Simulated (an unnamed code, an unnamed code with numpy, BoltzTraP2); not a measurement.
**How the level of theory moves the band edges of CdS (Hawleyite)**

Aim: how much do the gap and the masses of CdS (Hawleyite) depend on the level of theory, and what does each level cost?

Program: the unnamed code. Level of theory: DFT LDA, scalar-relativistic, plane waves, PAW; PAW set soft_1, in the first sound run; inputs show where later runs differ. Results are calculated unless marked as measured.

This is a report of a sequence of runs, with most program output left out.

### Step 1. The starting structure

Symmetry: F-43m, No. 216, cubic system. The conventional cell has a = 5.833 Å, b = 5.833 Å, c = 5.833 Å, α = 90.00°, β = 90.00°, γ = 90.00°. Nearest to Cd lie 4 S at 2.53 Å. S has 4 Cd at 2.53 Å nearest. Farther neighbours and most contacts between anions are not listed.

Coordinates:

```cif
data_structure
_symmetry_space_group_name_H-M 'P 1'
_symmetry_Int_Tables_number 1
_cell_length_a 4.1246
_cell_length_b 4.1246
_cell_length_c 4.1246
_cell_angle_alpha 60.000
_cell_angle_beta 60.000
_cell_angle_gamma 60.000
_cell_volume 49.62
loop_
_atom_site_label
_atom_site_type_symbol
_atom_site_fract_x
_atom_site_fract_y
_atom_site_fract_z
_atom_site_occupancy
Cd1 Cd 0.00000 0.00000 0.00000 1
S2 S 0.75000 0.75000 0.75000 1
```

### Step 2. The cell as tabulated

The cell keeps its given size, so that the results do not carry the functional's error in volume. Symmetry or small forces leave the ions in place.

File input.yaml:

```yaml
crystal:
  lattice:
    - [0.0, 2.9165, 2.9165]
    - [2.9165, 0.0, 2.9165]
    - [2.9165, 2.9165, 0.0]
  atoms:
    - { symbol: Cd, position: [0.0, 0.0, 0.0] }
    - { symbol: S, position: [0.75, 0.75, 0.75] }
kpoints:
  mp_grid: { grid: [8, 8, 8] }
hamiltonian:
  xc: lda
  pseudopotentials: { kind: paw, paw: { folder: soft_1 }, xc_functional: pbe }
scf:
  occupations: { method: gaussian, width: 0.02 }
output:
  forces: true
  stress: true
  eigenvalues: true
  populations: true
```

The run is started by

```sh
> dft run input.yaml --threads 4 --pin off --max-ram 9216MiB --backend cpu --events-out ev --progress --plain --runs-dir out
```

Run time: 0.75 s. Hardware: 4 threads of Arm Neoverse V2, shared host; peak memory 0.31 GiB.

Numbers from this step:

- free energy: -8988.6866 eV
- pressure: -2.446 GPa
- energy per atom: -4494.3433 eV
- volume per atom: 24.81 Å³/atom
- VBM k: 0, 0, 0
- CBM k: 0, 0, 0
- gap on the ground-state mesh: 0.8641 eV
- direct gap on the ground-state mesh: 0.8641 eV

At this level the gap is 0.86 eV on the k-mesh of the self-consistent run, which can miss the band edges.

### Step 3. Effective masses

The curvature is taken from levels at small steps around each extremum, in 13 directions and at two step lengths.

input.yaml, the sections that differ from step 2:

```yaml
scf:
  occupations: { method: gaussian, width: 0.01 }
  n_extra_bands: 8
output:
  eigenvalues: true
  eigenstates:
    kpoints:
      - [0.0, 0.0, 0.0]
      - [0.0, 0.003713403, 0.003713403]
      - [0.003713403, 0.0, 0.003713403]
      - [0.003713403, 0.003713403, 0.0]
      - [0.002625773, 0.002625773, 0.005251545]
      - [-0.002625773, 0.002625773, 0.0]
      - [0.002625773, 0.005251545, 0.002625773]
      - [-0.002625773, 0.0, 0.002625773]
      [... 98 more points cut here ...]
checkpoint:
  read: start.run
  write: ck
  compress: false
  write_wavefunctions: false
  write_every: 100000
# crystal, kpoints, hamiltonian: as in step 2
```

Elapsed: 2 s, on 4 threads; peak memory 0.31 GiB.

Numbers from this step:

| Item | Value |
| --- | --- |
| gap | 0.8641 eV |
| least direct gap at the extrema | 0.8641 eV |

Principal masses from central differences at 0.008 and 0.03 1/Å; none where several bands meet, where no mass tensor could be fitted or where the gap at the point is too small for a parabola. Band extrema:

| band | point | k1 | k2 | k3 | valleys in the zone | degeneracy | E - E_VBM (eV) | direct gap there (eV) | m1 (m_e) | m2 (m_e) | m3 (m_e) | DOS mass of one valley (m_e) | conductivity mass (m_e) | non-parabolicity (1/eV) |
| --- | --- | --- | --- | --- | --- | --- | --- | --- | --- | --- | --- | --- | --- | --- |
| conduction | Γ | 0 | 0 | 0 | 1 | 1 | 0.8641 | 0.8641 | 0.098 | 0.098 | 0.098 | 0.098 | 0.098 | 1.1 |
| valence | Γ | 0 | 0 | 0 | 1 | 3 | 0 | 0.8641 | - | - | - | - | - | - |

The refined gap is 0.864 eV, within a few meV of the value on the ground-state mesh. The valence top is threefold here, which spin–orbit coupling would split.

### Step 4. Ground state, r2SCAN

The same cell under r2SCAN, with the cutoff that its files recommend.

This step: DFT r2SCAN, scalar-relativistic, plane waves, PAW; PAW set soft_1 (unnamed code).

input.yaml, the sections that differ from step 3:

```yaml
hamiltonian:
  xc: r2scan
  pseudopotentials: { kind: paw, paw: { folder: soft_1 } }
scf:
  occupations: { method: gaussian, width: 0.01 }
output:
  forces: true
  stress: true
  eigenvalues: true
  populations: true
# crystal, kpoints: as in step 3
# checkpoint: removed
```

The job ended after 2.3 s (4 threads; peak memory 0.47 GiB; 7 s of CPU time).

This step gave:

| Quantity | Value |
| --- | --- |
| free energy | -9175.6645 eV |
| pressure | 1.504 GPa |
| energy per atom | -4587.8322 eV |
| gap on the ground-state mesh | 1.592 eV |
| direct gap on the ground-state mesh | 1.592 eV |

At this level the gap is 1.59 eV on the k-mesh of the self-consistent run, which can miss the band edges.

### Step 5. Curvature at the band edges, r2SCAN

input.yaml, the sections that differ from step 4:

```yaml
scf:
  occupations: { method: gaussian, width: 0.01 }
  n_extra_bands: 8
output:
  eigenvalues: true
  eigenstates:
    kpoints:
      - [0.0, 0.0, 0.0]
      - [0.0, 0.003713403, 0.003713403]
      - [0.003713403, 0.0, 0.003713403]
      - [0.003713403, 0.003713403, 0.0]
      - [0.002625773, 0.002625773, 0.005251545]
      - [-0.002625773, 0.002625773, 0.0]
      - [0.002625773, 0.005251545, 0.002625773]
      - [-0.002625773, 0.0, 0.002625773]
      [... 98 more points cut here ...]
checkpoint:
  read: start.run
  write: ck
  compress: false
  write_wavefunctions: false
  write_every: 100000
# crystal, kpoints, hamiltonian: as in step 4
```

Elapsed: 4.1 s, on 4 threads; peak memory 0.43 GiB; 16 s of CPU time.

This step gave:

* gap: 1.592 eV
* least direct gap at the extrema: 1.592 eV

Principal masses from central differences at 0.008 and 0.03 1/Å; none where several bands meet, where no mass tensor could be fitted or where the gap at the point is too small for a parabola. Band extrema:

| band | point | k1 | k2 | k3 | valleys in the zone | degeneracy | E - E_VBM (eV) | direct gap there (eV) | m1 (m_e) | m2 (m_e) | m3 (m_e) | DOS mass of one valley (m_e) | conductivity mass (m_e) | non-parabolicity (1/eV) |
| --- | --- | --- | --- | --- | --- | --- | --- | --- | --- | --- | --- | --- | --- | --- |
| conduction | Γ | 0 | 0 | 0 | 1 | 1 | 1.592 | 1.592 | 0.154 | 0.154 | 0.154 | 0.154 | 0.154 | - |
| valence | Γ | 0 | 0 | 0 | 1 | 3 | 0 | 1.592 | - | - | - | - | - | - |

The gap goes from 0.86 eV at the first level to 1.59 eV.

### Step 6. Ground state, LDA with spin–orbit coupling

This step: DFT LDA, spin-orbit coupling, plane waves, PAW; PAW set soft_1 (unnamed code).

input.yaml, the sections that differ from step 5:

```yaml
hamiltonian:
  xc: lda
  pseudopotentials: { kind: paw_fr, paw: { folder: soft_1 }, xc_functional: pbe }
scf:
  occupations: { method: gaussian, width: 0.01 }
output:
  forces: true
  stress: true
  eigenvalues: true
  populations: true
magnetization:
  noncollinear: true
  spin_orbit: true
# crystal, kpoints: as in step 5
# checkpoint: removed
```

Run time: 3 s. Hardware: 4 threads; peak memory 0.48 GiB.

Numbers from this step:

* free energy: -8991.2953 eV
* pressure: -2.507 GPa
* energy per atom: -4495.6477 eV
* gap on the ground-state mesh: 0.8488 eV
* direct gap on the ground-state mesh: 0.8488 eV

Between step 2 and this run (LDA spin-orbit and smearing width 0.01 eV) the value for the gap on the ground-state mesh moves from 0.864 eV to 0.849 eV.

### Step 7. Curvature at the band edges, LDA with spin–orbit coupling

input.yaml, the sections that differ from step 6:

```yaml
scf:
  occupations: { method: gaussian, width: 0.01 }
  n_extra_bands: 16
output:
  eigenvalues: true
  eigenstates:
    kpoints:
      - [0.0, 0.0, 0.0]
      - [0.0, 0.003713403, 0.003713403]
      - [0.003713403, 0.0, 0.003713403]
      - [0.003713403, 0.003713403, 0.0]
      - [0.002625773, 0.002625773, 0.005251545]
      - [-0.002625773, 0.002625773, 0.0]
      - [0.002625773, 0.005251545, 0.002625773]
      - [-0.002625773, 0.0, 0.002625773]
      [... 98 more points cut here ...]
checkpoint:
  read: start.run
  write: ck
  compress: false
  write_wavefunctions: false
  write_every: 100000
# crystal, kpoints, hamiltonian, magnetization: as in step 6
```

Wall time 12 s (4 threads); peak memory 0.49 GiB; 46 s of CPU time.

Numbers from this step:

```
gap                                 : 0.8487 eV
valence splittings                  : 0.0468 eV below the top, at the valence-band maximum
split-off energy at Γ               : 0.0468 eV
gap on the ground-state mesh        : 0.8487 eV
direct gap on the ground-state mesh : 0.8487 eV
least direct gap at the extrema     : 0.8487 eV
```

Principal masses from central differences at 0.008 and 0.03 1/Å; none where several bands meet, where no mass tensor could be fitted or where the gap at the point is too small for a parabola. Band extrema:

| band | point | k1 | k2 | k3 | valleys in the zone | degeneracy | E - E_VBM (eV) | direct gap there (eV) | m1 (m_e) | m2 (m_e) | m3 (m_e) | DOS mass of one valley (m_e) | conductivity mass (m_e) | non-parabolicity (1/eV) |
| --- | --- | --- | --- | --- | --- | --- | --- | --- | --- | --- | --- | --- | --- | --- |
| conduction | Γ | 0 | 0 | 0 | 1 | 2 | 0.8487 | 0.8487 | 0.098 | 0.098 | 0.098 | 0.098 | 0.098 | 1.1 |
| valence | Γ | 0 | 0 | 0 | 1 | 4 | 0 | 0.8487 | - | - | - | - | - | - |

The gap goes from 0.86 eV at the first level to 0.85 eV, with spin–orbit coupling as the only change.

### Step 8. The levels side by side

This step: a comparison of the levels above (unnamed code with numpy post-processing).

Conductivity masses. Electrons: from the curvature at the edge. Holes: thermal values at 300 K, over all valleys and branches. CPU times add up the ground-state, band and mass runs of each level on shared hosts; where the first level's ground state is a relaxation, they do not compare like with like.

| level | gap (eV) | VBM | CBM | electron conductivity mass (mₑ) | hole conductivity mass (mₑ) | CPU (s) |
| --- | --- | --- | --- | --- | --- | --- |
| LDA, PAW | 0.864 | Γ | Γ | 0.098 | 0.818 | 26 |
| r2SCAN, PAW | 1.592 | Γ | Γ | 0.154 | 0.848 | 50 |
| LDA, spin-orbit coupling, PAW | 0.849 | Γ | Γ | 0.098 | 0.909 | 134 |

### Step 9. Summary of results

```yaml
lda_paw: gap 0.86 eV, Γ to Γ, electron conductivity mass 0.098 mₑ
r2scan_paw: gap 1.59 eV, Γ to Γ, electron conductivity mass 0.154 mₑ
lda_spin_orbit_coupling_paw: gap 0.85 eV, Γ to Γ, electron conductivity mass 0.098 mₑ
```

The electron mass follows the gap, from 0.098 to 0.15 mₑ, so it needs a level that gets the gap right. At the common cell the levels leave pressures from -2.5 to 1.5 GPa; each relaxed on its own would give another gap. Spin–orbit coupling changes the gap by -0.02 eV. The widest gap comes from a level without spin–orbit coupling, which acts on the edges that have heavy-atom p or d character. Every level here is semilocal, and such functionals tend to give gaps that are too small, so their spread is no measure of the error. All levels share one cell, so the differences come from the level of theory, with the cutoffs and files that go with it.

[Launcher and loader lines and one remark on files are left out of these logs.]

[Logs are printed without paths, hosts, clocks, repeated set-up lines and the standing remarks that a program may print on its own settings, such as how far it seeks lower states.]

[Hosts, paths, dates, database ids (printed as entryN), source tags and the programs' standing remarks are cut or masked in the printed files.]
